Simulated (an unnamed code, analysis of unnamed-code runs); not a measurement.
# V_N (+2) in a 54-atom cell of AlN (F-43m)

One charge state (+2) of a vacancy in AlN (F-43m), run in a cell of 54 host atoms with 1 N taken out.

Method: plane-wave PAW DFT, PBE; relaxation and single points of a defect supercell at fixed charge in a uniform background, in the unnamed code.

## (1) The structure

The cell holds 53 atoms: 27 Al and 26 N. Cell: a = 9.339 Å, b = 9.339 Å, c = 9.339 Å, α = 60.0°, β = 60.0°, γ = 60.0°. It derives from AlN (space group F-43m). Nearest the centre at fractional (0.417, 0.417, 0.417): Al28 at 1.91 Å, Al32 at 1.91 Å, Al44 at 1.91 Å, Al27 at 1.91 Å, N45 at 3.11 Å, N33 at 3.11 Å, N43 at 3.11 Å, N29 at 3.11 Å. The cell carries charge +2.

Structure file:

```xyz
53
Lattice="0.0000 6.6037 6.6037 6.6037 0.0000 6.6037 6.6037 6.6037 0.0000" Properties=species:S:1:pos:R:3 pbc="T T T"
Al    0.0000    0.0000    0.0000
N     1.1006    1.1006    1.1006
Al    2.2012    2.2012    0.0000
N     3.3019    3.3019    1.1006
Al    4.4025    4.4025    0.0000
N     5.5031    5.5031    1.1006
Al    2.2012    0.0000    2.2012
N     3.3019    1.1006    3.3019
Al    4.4025    2.2012    2.2012
N     5.5031    3.3019    3.3019
Al    6.6037    4.4025    2.2012
N     7.7044    5.5031    3.3019
Al    4.4025    0.0000    4.4025
N     5.5031    1.1006    5.5031
Al    6.6037    2.2012    4.4025
N     7.7044    3.3019    5.5031
Al    8.8050    4.4025    4.4025
N     9.9056    5.5031    5.5031
Al    0.0000    2.2012    2.2012
N     1.1006    3.3019    3.3019
Al    2.2012    4.4025    2.2012
N     3.3019    5.5031    3.3019
Al    4.4025    6.6037    2.2012
N     5.5031    7.7044    3.3019
Al    2.2012    2.2012    4.4025
N     3.3019    3.3019    5.5031
Al    4.4025    4.4025    4.4025
Al    6.6037    6.6037    4.4025
N     7.7044    7.7044    5.5031
Al    4.4025    2.2012    6.6037
N     5.5031    3.3019    7.7044
Al    6.6037    4.4025    6.6037
N     7.7044    5.5031    7.7044
Al    8.8050    6.6037    6.6037
N     9.9056    7.7044    7.7044
Al    0.0000    4.4025    4.4025
N     1.1006    5.5031    5.5031
Al    2.2012    6.6037    4.4025
N     3.3019    7.7044    5.5031
Al    4.4025    8.8050    4.4025
N     5.5031    9.9056    5.5031
Al    2.2012    4.4025    6.6037
N     3.3019    5.5031    7.7044
Al    4.4025    6.6037    6.6037
N     5.5031    7.7044    7.7044
Al    6.6037    8.8050    6.6037
N     7.7044    9.9056    7.7044
Al    4.4025    4.4025    8.8050
N     5.5031    5.5031    9.9056
Al    6.6037    6.6037    8.8050
N     7.7044    7.7044    9.9056
Al    8.8050    8.8050    8.8050
N     9.9056    9.9056    9.9056
```

Known beforehand: the electronic dielectric constant, 4.64, and the static one, 8.51, computed on the host (DFPT, PBEsol, on the r2SCAN cell), and a cell off the functional's own equilibrium shifts the ionic part.

The cell's shortest repeat is 9.3 Å.

The run is spin-polarised, with the moment locked to 1 μB.

## (2) Relaxation, PBE

Random displacements of about 0.05 Å break the site symmetry at the start, so that the relaxation can reach a distorted minimum if there is one. Forces are taken at the zone centre alone. The cell holds 2 electrons fewer than the neutral one, with a uniform background that keeps it neutral on the whole. The electron count is odd, so at least one spin is unpaired; this run locks the moment at 1 μB.

qp2_M1.relax_smeared/input.yaml

```yaml
crystal:
  lattice:
    - [0.0, 2.20124979, 2.20124979]
    - [2.20124979, 0.0, 2.20124979]
    - [2.20124979, 2.20124979, 0.0]
  atoms:
    - { symbol: Al, position: [0.0, 0.0, 0.0] }
    - { symbol: "N", position: [0.25, 0.25, 0.25] }
  supercell: [3, 3, 3]
  defects: [{ vacancy: 27 }]
total_charge: 2
basis:
  ecutwfc: 420
  xc_grid: 2
hamiltonian:
  xc: pbe
  pseudopotentials: { kind: paw, paw: { folder: soft_1 } }
kpoints:
  mp_grid: { grid: [1, 1, 1] }
magnetization:
  spin_polarized: true
  initial_magnetization: 1
  spin_locking: { lock_magnetization: hard }
scf:
  occupations: { method: fermi_dirac, width: 0.01 }
  max_iter: 60
output:
  forces: true
  charged_corrections: { epsilon: 4.64, static_epsilon: 8.51 }
relax:
  f_tol: 0.01
  max_steps: 80
  random_displacement: { amplitude: 0.05, seed: 1737 }
checkpoint:
  write: "../qp2_M1.relax_smeared.run"
  compress: false
  write_wavefunctions: true
  write_every: 100000
```

Launch:

```bash
dft run input.yaml --threads 4 --pin off --max-ram 7536MiB --backend cpu --events-out ev --progress --plain --runs-dir out
```

Numbers of over 12 decimals in the logs are rounded to 6 here.

The log of the run:

```text
[... repeated set-up lines and file paths are left out, and long positions are rounded to six places ...]
Engine: dft, aarch64-unknown-linux-gnu
Pseudopotentials: kind: paw
Pseudopotential: Al, paw, valence charge 3, recommended cutoff 420 eV (normal), soft_1/Al.paw
Pseudopotential: N, paw, valence charge 5, recommended cutoff 420 eV (normal), soft_1/N.paw
Functional definition: PBE
  parameter kappa = 0.804
  parameter beta = 0.066725
  exchange = pbe_x(kappa = kappa, mu = beta*pi^2/3)
  correlation = pbe_c(beta = beta)
Crystal: 53 atoms, lattice volume = 575.972 Å³
Basis set: ecut = 420 eV, 11191 PW (Γ), exchange–correlation on 128×128×128 points (8 copies of the dense FFT grid, shifted against one another)
Bands: 158, of which v1, the nominal top of the filled ones, is band 105 counted from 1 (104 counted from 0)
Symmetry: 1 space group operations
k-points: 1
Non-local potential: Al, projectors of the file, l = 0: 2, l = 1: 2, l = 2: 1
Non-local potential: N, projectors of the file, l = 0: 2, l = 1: 2, l = 2: 1
PAW form: soft (Blöchl's): semilocal exchange-correlation on the pseudo side does not see the compensation charge
PAW one-centre angular grid: Al, 110 points (default); XC on 64 Gauss nodes
PAW one-centre angular grid: N, 110 points (default); XC on 64 Gauss nodes
Initial density: superposition of atomic densities (chi_scale 0.1, normalization cell, long waves kept (reshape's long-wave potential 0.18 eV rms))
Starting moments: Σ|m| = 1 μB on 53 of 53 sites
Initial wavefunctions: pseudopotential atomic-orbital guess
Functional: x = pbe(κ = 0.804, μ = 0.219515), c = pbe(β = 0.066725)
SCF iter   1: F=—  HF=-24622.277565 eV  |F-HF|=—  |Δ(HF+E_count)|=         —  Δρ=7.49e-2 (↑7.35e-2 ↓7.49e-2)  dr2=1.63e2  dr2_m=5.88e-2  M=1.000 μB ∫|m|=1.010 μB  β_m=0.30  ethr=3.10e-3  ⟨swp⟩=7.0  Hψ=1398  notcnv=0  defer=44
preconditioner: auto → Resta (q_TF=auto, 2.304 Å⁻¹)  ε∞=3.6  [insulator: Δε(μ)=2.040 eV  Ē_g=13.873 eV  σ=0.010 eV  W_gap=1.00  n_scr=112 (ndim 8)  ℏωp=22.4 eV  f_vac=0.000  D(μ)=0.00/eV (n_scr^D=0)  ε∞_Penn≈3.6]
spin=Collinear: Resta preconditioning applied to the charge; magnetization (m = ρ↑ − ρ↓) channel mixes plain (no charge-response kernel on spin).
SCF iter   2: F=—  HF=-24584.615066 eV  |F-HF|=—  |Δ(HF+E_count)|=    3.77e1  Δρ=3.46e-2 (↑3.37e-2 ↓3.46e-2)  dr2=3.66e1  dr2_m=2.97e-2  M=1.000 μB ∫|m|=1.012 μB  β_m=0.42  ethr=3.10e-3  ⟨swp⟩=3.0  Hψ=591  notcnv=0  defer=98
SCF iter   3: F=—  HF=-24576.063179 eV  |F-HF|=—  |Δ(HF+E_count)|=    8.55e0  Δρ=1.64e-2 (↑1.46e-2 ↓1.64e-2)  dr2=3.80e0  dr2_m=7.28e-2  M=1.000 μB ∫|m|=1.053 μB  β_m=0.64  ethr=3.10e-3  ⟨swp⟩=3.0  Hψ=586  notcnv=0  defer=98
SCF iter   4: F=—  HF=-24575.687322 eV  |F-HF|=—  |Δ(HF+E_count)|=   3.76e-1  Δρ=7.28e-3 (↑6.64e-3 ↓7.28e-3)  dr2=9.00e-1  dr2_m=1.47e-2  M=1.000 μB ∫|m|=1.047 μB  β_m=0.80  ethr=1.82e-3  ⟨swp⟩=2.0  Hψ=392  notcnv=0  defer=98
SCF iter   5: F=—  HF=-24575.833671 eV  |F-HF|=—  |Δ(HF+E_count)|=   1.46e-1  Δρ=8.12e-3 (↑3.57e-3 ↓8.12e-3)  dr2=1.13e0  dr2_m=4.45e-2  M=1.000 μB ∫|m|=1.134 μB  β_m=0.61  ethr=4.31e-4  ⟨swp⟩=3.0  Hψ=419  notcnv=0  defer=98
SCF iter   6: F=—  HF=-24575.679476 eV  |F-HF|=—  |Δ(HF+E_count)|=   1.54e-1  Δρ=1.82e-3 (↑8.79e-4 ↓1.82e-3)  dr2=5.87e-2  dr2_m=2.62e-3  M=1.000 μB ∫|m|=1.098 μB  β_m=0.58  ethr=4.31e-4  ⟨swp⟩=2.0  Hψ=388  notcnv=0  defer=98
SCF iter   7: F=—  HF=-24575.676289 eV  |F-HF|=—  |Δ(HF+E_count)|=   3.19e-3  Δρ=7.78e-4 (↑4.53e-4 ↓7.78e-4)  dr2=1.07e-2  dr2_m=5.10e-4  M=1.000 μB ∫|m|=1.098 μB  β_m=0.60  ethr=2.81e-5  ⟨swp⟩=2.5  Hψ=365  notcnv=0  defer=98
SCF iter   8: F=—  HF=-24575.676809 eV  |F-HF|=—  |Δ(HF+E_count)|=   5.20e-4  Δρ=3.59e-4 (↑1.97e-4 ↓3.59e-4)  dr2=2.01e-3  dr2_m=1.07e-4  M=1.000 μB ∫|m|=1.099 μB  β_m=0.59  ethr=5.14e-6  ⟨swp⟩=3.0  Hψ=445  notcnv=0  defer=98
SCF iter   9: F=—  HF=-24575.677397 eV  |F-HF|=—  |Δ(HF+E_count)|=   5.88e-4  Δρ=2.13e-4 (↑9.24e-5 ↓2.13e-4)  dr2=5.98e-4  dr2_m=4.32e-5  M=1.000 μB ∫|m|=1.098 μB  β_m=0.57  ethr=9.60e-7  ⟨swp⟩=3.0  Hψ=510  notcnv=0  defer=98
SCF iter  10: F=—  HF=-24575.677451 eV  |F-HF|=—  |Δ(HF+E_count)|=   5.36e-5  Δρ=1.11e-4 (↑4.66e-5 ↓1.11e-4)  dr2=1.99e-4  dr2_m=9.78e-6  M=1.000 μB ∫|m|=1.097 μB  β_m=0.51  ethr=2.86e-7  ⟨swp⟩=2.5  Hψ=394  notcnv=0  defer=98
SCF iter  11: F=—  HF=-24575.677447 eV  |F-HF|=—  |Δ(HF+E_count)|=   4.26e-6  Δρ=3.92e-5 (↑2.28e-5 ↓3.92e-5)  dr2=2.60e-5  dr2_m=1.09e-6  M=1.000 μB ∫|m|=1.097 μB  β_m=0.53  ethr=9.53e-8  ⟨swp⟩=2.0  Hψ=377  notcnv=0  defer=98
SCF iter  12: F=—  HF=-24575.677446 eV  |F-HF|=—  |Δ(HF+E_count)|=   1.91e-7  Δρ=1.24e-5 (↑9.54e-6 ↓1.24e-5)  dr2=2.64e-6  dr2_m=9.86e-8  M=1.000 μB ∫|m|=1.096 μB  β_m=0.52  ethr=1.24e-8  ⟨swp⟩=2.5  Hψ=407  notcnv=0  defer=98
SCF iter  13: F=—  HF=-24575.677446 eV  |F-HF|=—  |Δ(HF+E_count)|=   1.80e-7  Δρ=5.33e-6 (↑4.04e-6 ↓5.33e-6)  dr2=2.84e-7  dr2_m=3.36e-8  M=1.000 μB ∫|m|=1.096 μB  β_m=0.61  ethr=1.20e-9  ⟨swp⟩=3.0  Hψ=693  notcnv=0
SCF iter  14: F=-24575.677446 eV  HF=-24575.677446 eV  |F-HF|=9.36e-9  |Δ(HF+E_count)|=   5.26e-8  Δρ=1.35e-6 (↑1.16e-6 ↓1.35e-6)  dr2=2.87e-8  dr2_m=1.64e-9  M=1.000 μB ∫|m|=1.096 μB  ethr=1.36e-10  ⟨swp⟩=2.0  Hψ=533  notcnv=0
SCF 1 converged in 14 iterations: F = -24575.677446 eV  dr2 = 2.87e-8
  greatest PAW one-centre occupation: 0.790 electrons in one spin orbital (limit 2), on the N atom at site 38 (counted from 0), in its partial waves of l = 0
relax step   1: F+E_penalty+E_count = -24575.67744628 eV  Δ(F+E_penalty+E_count) = +0.000e0 eV  max|allowed force component| = 1.548e0 eV/Å  Δτ_max = 0.0000 Å  (14 SCF iters, dr2 threshold 2.50e-6 eV, accepted)
[... the SCF cycles and remarks between the steps are left out from here to the last step ...]
relax step   2: F+E_penalty+E_count = -24576.65832808 eV  Δ(F+E_penalty+E_count) = -9.809e-1 eV  max|allowed force component| = 9.722e-1 eV/Å  Δτ_max = 0.0913 Å  (9 SCF iters, dr2 threshold 1.00e-4 eV, accepted)
relax step   3: F+E_penalty+E_count = -24577.05071180 eV  Δ(F+E_penalty+E_count) = -3.924e-1 eV  max|allowed force component| = 1.265e-1 eV/Å  Δτ_max = 0.0429 Å  (9 SCF iters, dr2 threshold 5.91e-5 eV, accepted)
relax step   4: F+E_penalty+E_count = -24577.05381258 eV  Δ(F+E_penalty+E_count) = -3.101e-3 eV  max|allowed force component| = 2.618e-2 eV/Å  Δτ_max = 0.0127 Å  (9 SCF iters, dr2 threshold 9.99e-7 eV, accepted)
relax step   5: F+E_penalty+E_count = -24577.05421963 eV  Δ(F+E_penalty+E_count) = -4.071e-4 eV  max|allowed force component| = 1.277e-2 eV/Å  Δτ_max = 0.0042 Å  (9 SCF iters, accepted)
relax step   6: F+E_penalty+E_count = -24577.05436043 eV  Δ(F+E_penalty+E_count) = -1.408e-4 eV  max|allowed force component| = 7.650e-3 eV/Å  Δτ_max = 0.0017 Å  (9 SCF iters, accepted)
relax step   7: F+E_penalty+E_count = -24577.05441922 eV  Δ(F+E_penalty+E_count) = -5.879e-5 eV  max|allowed force component| = 4.636e-3 eV/Å  Δτ_max = 0.0011 Å  (9 SCF iters, accepted)
SCF iter   1: F=—  HF=-24577.053952 eV  |F-HF|=—  |Δ(HF+E_count)|=         —  Δρ=7.53e-5 (↑2.30e-5 ↓7.53e-5)  dr2=3.33e-5  dr2_m=6.14e-6  M=1.000 μB ∫|m|=1.086 μB  β_m=0.30  ethr=2.98e-7  ⟨swp⟩=5.0  Hψ=721  notcnv=0  defer=98
SCF iter   2: F=—  HF=-24577.054437 eV  |F-HF|=—  |Δ(HF+E_count)|=   4.84e-4  Δρ=4.92e-5 (↑1.65e-5 ↓4.92e-5)  dr2=1.24e-5  dr2_m=2.83e-6  M=1.000 μB ∫|m|=1.086 μB  β_m=0.53  ethr=1.60e-8  ⟨swp⟩=1.0  Hψ=364  notcnv=0  defer=98
SCF iter   3: F=—  HF=-24577.054435 eV  |F-HF|=—  |Δ(HF+E_count)|=   1.49e-6  Δρ=2.33e-5 (↑6.39e-6 ↓2.33e-5)  dr2=3.91e-6  dr2_m=6.93e-7  M=1.000 μB ∫|m|=1.086 μB  β_m=0.51  ethr=5.95e-9  ⟨swp⟩=2.5  Hψ=395  notcnv=0  defer=98
SCF iter   4: F=—  HF=-24577.054435 eV  |F-HF|=—  |Δ(HF+E_count)|=   2.85e-7  Δρ=6.22e-6 (↑3.08e-6 ↓6.22e-6)  dr2=1.86e-7  dr2_m=7.55e-8  M=1.000 μB ∫|m|=1.086 μB  β_m=0.59  ethr=1.87e-9  ⟨swp⟩=2.0  Hψ=355  notcnv=0  defer=98
iter 5 did not close the SCF: its close was put off for a magnetic moment that had not settled (scf_convergence_deferred on its scf_iter line)
SCF iter   5: F=-24577.054435 eV  HF=-24577.054435 eV  |F-HF|=2.08e-8  |Δ(HF+E_count)|=   3.50e-8  Δρ=2.94e-6 (↑1.75e-6 ↓2.94e-6)  dr2=5.21e-8  dr2_m=1.84e-8  M=1.000 μB ∫|m|=1.086 μB  β_m=0.68  ethr=4.78e-11  ⟨swp⟩=3.0  Hψ=739  notcnv=0
iter 6 did not close the SCF: its close was put off for a magnetic moment that had not settled (scf_convergence_deferred on its scf_iter line)
SCF iter   6: F=-24577.054435 eV  HF=-24577.054435 eV  |F-HF|=6.22e-9  |Δ(HF+E_count)|=   1.40e-8  Δρ=1.41e-6 (↑5.21e-7 ↓1.41e-6)  dr2=1.12e-8  dr2_m=3.22e-9  M=1.000 μB ∫|m|=1.086 μB  β_m=0.73  ethr=2.49e-11  ⟨swp⟩=1.0  Hψ=731  notcnv=0
iter 7 did not close the SCF: its close was put off for a magnetic moment that had not settled (scf_convergence_deferred on its scf_iter line)
SCF iter   7: F=-24577.054435 eV  HF=-24577.054435 eV  |F-HF|=1.44e-9  |Δ(HF+E_count)|=  7.06e-10  Δρ=4.80e-7 (↑2.95e-7 ↓4.80e-7)  dr2=2.28e-9  dr2_m=2.65e-10  M=1.000 μB ∫|m|=1.086 μB  β_m=0.75  ethr=5.37e-12  ⟨swp⟩=1.0  Hψ=736  notcnv=0
SCF iter   8: F=-24577.054435 eV  HF=-24577.054435 eV  |F-HF|=3.93e-10  |Δ(HF+E_count)|=  8.37e-11  Δρ=1.79e-7 (↑9.25e-8 ↓1.79e-7)  dr2=5.02e-10  dr2_m=2.60e-11  M=1.000 μB ∫|m|=1.086 μB  ethr=1.09e-12  ⟨swp⟩=1.0  Hψ=740  notcnv=0
SCF 8 converged in 8 iterations: F = -24577.054435 eV  dr2 = 5.02e-10
relax step   8: F+E_penalty+E_count = -24577.05443520 eV  Δ(F+E_penalty+E_count) = -1.598e-5 eV  max|allowed force component| = 1.898e-3 eV/Å  Δτ_max = 0.0006 Å  (8 SCF iters, accepted)
NSCF: frozen V_eff on 1 k-points
the band table was solved once a step of the walk had ended and its energy, with any forces and stress, was formed, with the checks that follow a solve (1796 applications of the Hamiltonian). They found nothing against the state; [...]
SCF converged after 8 iterations
Stability checked in part: among states of this total moment the steps that led to this state did not find it unstable. No probe was made; neither looks for a lower state of another moment (fixed_total_moment; see scf.lower_state_search)
Magnetization: 1.0000 μB (105.0000 up, 104.0000 down)
Absolute magnetization: 1.0896 μB (∫|ρ↑−ρ↓|, with the PAW one-centre terms)
Spin contamination: 0.0006 ħ² per cell (⟨S²⟩ above its minimum at these occupations)
Per-site moments (μB) at R_I (Å): [(0.000945669, 0.785114), (0.026303, 0.784224), (0.000344328, 0.784352), [... 50 left out ...]
Free energy (F): -24577.054435 eV
Harris-Foulkes:  -24577.054435 eV  (|F-HF|=3.93e-10)
Internal energy: -24577.047021 eV  (E = F + TS)
E sigma→0 (E₀):  -24577.050728 eV
Entropy (-TS):   -0.007414 eV (-0.140 meV/atom)
Fermi energy:    6.665548 (↑ 8.733017, ↓ 6.665287) eV
--- Per-component energies (eV) ---
  E_band       = 347.925787
  E_kinetic    = 4054.267184
  E_local      = -5763.849050  (includes V_loc(G=0)·N_el)
  E_nonlocal   = 1157.816537
  E_hartree    = 2149.208622
  E_xc         = -2584.408703
  E_vxc        = -2773.623518  (∫ρ·V_xc dr)
  E_paw        = -16009.262637  (= ΣΔE_a)
  E_vpaw       = -625.124920  (= ΣTr[D̂ρ^β])
  E_aug_tail   = 0.022052  (compensation charges beyond the density's cutoff)
  E_ewald      = -7580.841026
  E_smearing   = -0.007414  (= −TS)
  E_closure    = -0.000000  (closes the sum)
  E_deformation_potential = 33.246708  (in the stress; not in F)
  Σ components = -24577.054435   (vs F -24577.054435, Δ=0.00e0)
--- Forces (eV/Å), atoms counted from 1 ---
  atom   1  Al    -0.00081189    -0.00068513     0.00020952
  atom   2  N      0.00039288     0.00010861    -0.00001665
  [... 9 atoms left out ...]
  atom  12  N     -0.00059229     0.00019289     0.00009612
  [... 3 atoms left out ...]
  atom  16  N     -0.00012070    -0.00028037     0.00022658
  [... 10 atoms left out ...]
  atom  27  Al    -0.00004712    -0.00030917    -0.00149505
  atom  28  Al    -0.00054842    -0.00040346    -0.00049527
  atom  29  N      0.00017393     0.00083553    -0.00043253
  [... 2 atoms left out ...]
  atom  32  Al    -0.00006035     0.00005289     0.00019931
  atom  33  N      0.00049390    -0.00074568    -0.00027114
  [... 5 atoms left out ...]
  atom  39  N     -0.00060964     0.00061046     0.00042287
  [... 4 atoms left out ...]
  atom  44  Al     0.00077864    -0.00058693    -0.00080110
  atom  45  N     -0.00112589     0.00028159     0.00080638
  [... 8 atoms left out ...]
  max |Σ_I F_I| component: 1.30e-5 eV/Å
--- Charged-cell corrections in eV (Makov–Payne, q = +2.000 e, ε = 8.510) ---
  F (periodic)     = -24577.054435  (uncorrected; the corrections below are reported, never added to it)
  E_corr1          = +1.174784  (monopole, q²α_M/2εL)
  F Makov-Payne    = -24575.879651  (F + E_corr1; no measured alignment; for a localised charge, not one spread in a band: unchecked)
  no potential alignment in this run, which stands beside a crystal: run the host's input off dft write-host-input, and read the two finished runs by dft place-levels (neither reads a slab, a wire or a sheet, whose cell leaves a vacuum)
--- Band table (eV) ---
  k-point 0 ↑: bands = ["-8.1427", "-6.8904", "-6.8805", "-6.8804", [... 150 left out ...] "16.8902", "16.9019", "16.9020", "17.5731"]
  k-point 0 ↓: bands = ["-8.1050", "-6.8552", "-6.8487", "-6.8486", [... 150 left out ...] "16.9142", "16.9143", "16.9238", "17.6047"]
--- Relaxed structure (8 steps of the walk, 8 accepted, 0 SCFs on fresh bases) ---
  F+E_penalty+E_count = -24577.05443520 eV   max|allowed force component| = 1.898e-3 eV/Å
  atoms:
    - { symbol: Al, position: [-4.471804733929159e-5, 2.4294503896561617e-5, 0.000944] }
    - { symbol: N, position: [0.083390, 0.083453, 0.083697] }
    [... 9 atoms left out ...]
    - { symbol: N, position: [0.083298, 0.417146, 0.749529] }
    [... 3 atoms left out ...]
    - { symbol: N, position: [0.083740, 0.749091, 0.416932] }
    [... 10 atoms left out ...]
    - { symbol: Al, position: [0.331027, 0.331107, 0.330662] }
    - { symbol: Al, position: [0.330277, 0.330366, 0.676114] }
    - { symbol: N, position: [0.417050, 0.417147, 0.749528] }
    [... 2 atoms left out ...]
    - { symbol: Al, position: [0.331018, 0.674352, 0.330652] }
    - { symbol: N, position: [0.417279, 0.749092, 0.416930] }
    [... 5 atoms left out ...]
    - { symbol: N, position: [0.749017, 0.083810, 0.416938] }
    [... 4 atoms left out ...]
    - { symbol: Al, position: [0.674314, 0.331079, 0.330651] }
    - { symbol: N, position: [0.749011, 0.417354, 0.416948] }
    [... 8 atoms left out ...]
```

Run time: 49 s. Hardware: 4 threads of Arm Neoverse V1, shared host; peak memory 0.86 GiB; 3.1 min of CPU time.

The steps of the relaxation:

```
step  energy less that of the first step (eV)  largest force component (eV/Å)
   1                                   0.0000                          1.5480
   2                                  -0.9809                          0.9722
   3                                  -1.3733                          0.1265
   4                                  -1.3764                          0.0262
   5                                  -1.3768                          0.0128
   6                                  -1.3769                          0.0076
   7                                  -1.3770                          0.0046
   8                                  -1.3770                          0.0019
```

The atoms that moved most (Å, from the sites as typed, ahead of the random displacement, the mean shift of all atoms taken out):

```
atom      dx      dy      dz  length
Al28   0.041   0.041  -0.041   0.071
Al44  -0.035   0.031   0.035   0.058
Al32   0.031  -0.035   0.035   0.058
Al27  -0.034  -0.034  -0.031   0.058
 N51  -0.009  -0.009   0.009   0.015
 Al5   0.007   0.007  -0.007   0.012
 N14  -0.006  -0.004   0.006   0.010
 N37  -0.004  -0.006   0.006   0.010
```

The largest force component ends at 0.0019 eV/Å, within the tolerance of 0.01 eV/Å. The energy fell by 1.38 eV, counted from the randomly displaced start.

Neighbours of the ideal centre at the end:

```
atom  distance (Å)
Al27         1.961
Al44         1.965
Al32         1.965
Al28         1.978
 N22         3.104
 N10         3.105
 N39         3.106
 N16         3.107
 N26         3.107
 N45         3.108
 N33         3.109
 N43         3.109
 N31         3.109
 N24         3.111
 N12         3.111
 N29         3.113
```

(Continued in part 2 of 2.)

[Logs are printed without paths, hosts, clocks, repeated set-up lines and the standing remarks that a program may print on its own settings, such as how far it seeks lower states.]

[Hosts, paths, dates, database ids (printed as entryN), source tags and the programs' standing remarks are cut or masked in the printed files.]

[A defect's name tells the site on which it was built; relaxed atoms can leave that site.]

[For some hosts the program warned that the k-mesh of the response run may be too coarse for force constants and the static dielectric constant; such warnings are not shown here.]
